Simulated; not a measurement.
# LaBPd3, mode at q = (0, 0, -0.5) of 76.3i cm⁻¹, pattern of space group no. 63: energy from the parent against largest atomic shift, fitted and tested on a withheld row

System: LaBPd3, mode at q = (0, 0, -0.5) of 76.3i cm⁻¹, pattern of space group no. 63, 2 La, 2 B and 6 Pd in the cell. Cell as run: a = 4.348, b = 4.348, c = 8.696 Å, angles 90.0, 90.0, 90.0°, 10 atoms. From the study “LaBPd3 (Pm-3m): a soft mode frozen in”.

Method: DFT PBEsol, scalar-relativistic, plane waves, PAW; PAW set soft_1. Settings shared by all rows: cutoff 420 eV, Methfessel-Paxton occupations, smearing width 0.2 eV. Each path keeps the symmetry of its pattern, so a lower phase may lie along a pattern not tried. Spin-orbit coupling is left out, which can matter for the heavy elements here.

The table, with one value held back:

```csv
largest atomic shift (Å),energy from the parent (meV/atom)
0,0.00
0.04,-0.48
0.08,-1.85
0.14,-5.21
0.22,-11.08
0.32,-17.63
0.45,?
0.6,-8.95
```

Q: Choose a law, fit it, and give the withheld energy from the parent (largest atomic shift = 0.45 Å).

**Law.** Measured from the parent, where it is zero, the energy is expanded in even powers of the amplitude, as for a mode whose two signs are alike. In symbols, E = c2 u² + c4 u⁴ + c6 u⁶, with energy from the parent in meV/atom.

**Fit.** Least squares on 6 rows gives c2 = -289.191, c4 = 1306.29 and c6 = -1589.02.

```csv
largest atomic shift (Å),computed,fit,computed − fit
0.04,-0.48,-0.459,-0.021
0.08,-1.85,-1.798,-0.052
0.14,-5.21,-5.178,-0.032
0.22,-11.08,-11.117,0.037
0.32,-17.63,-17.622,-0.008
0.6,-8.95,-8.951,0.001
```

The quadratic term is negative, so the parent is unstable along this mode; the fit's minimum lies at u = 0.392 Å, 19.4 meV/atom down.

**Prediction.** At largest atomic shift = 0.45 Å the law predicts -18.190 meV/atom. The computed value is -19.82 meV/atom, 1.630 below the prediction (9.0 % of it). The row lies between fitted rows, so this is an interpolation. The miss is 53 times the rms residual of the fit, 0.031.

So the prediction fails: the law follows the fitted rows but not this one.

Measured cost of this study's runs, whether or not they are used above (PBEsol, LaBPd3, cutoff 420 eV), all on 4 threads of Arm Neoverse V1, shared host:

| run | atoms | k-mesh | q-mesh | runs | wall time |
| --- | --- | --- | --- | --- | --- |
| SCF | 5 | 4×4×4 | – | 1 | 1.2 s |
| cell relaxation | 5 | 6×6×6 | – | 1 | 7.3 s |
| cell relaxation | 5 | 8×8×8 | – | 2 | 7.1 to 8.7 s each |
| DFPT phonons | 5 | 8×8×8 | – | 1 | 73 s |
| DFPT phonons | 5 | 8×8×8 | 4×4×4 | 3 | 30 to 32 min each |
| SCF | 5 | 8×8×8 | – | 2 | 3.2 to 3.5 s each |
| SCF | 10 | 8×8×4 | – | 8 | 17 to 27 s each |

[Logs are printed without paths, hosts, clocks, repeated set-up lines and the standing remarks that a program may print on its own settings, such as how far it seeks lower states.]

[Hosts, paths, dates, database ids (printed as entryN), source tags and the programs' standing remarks are cut or masked in the printed files.]
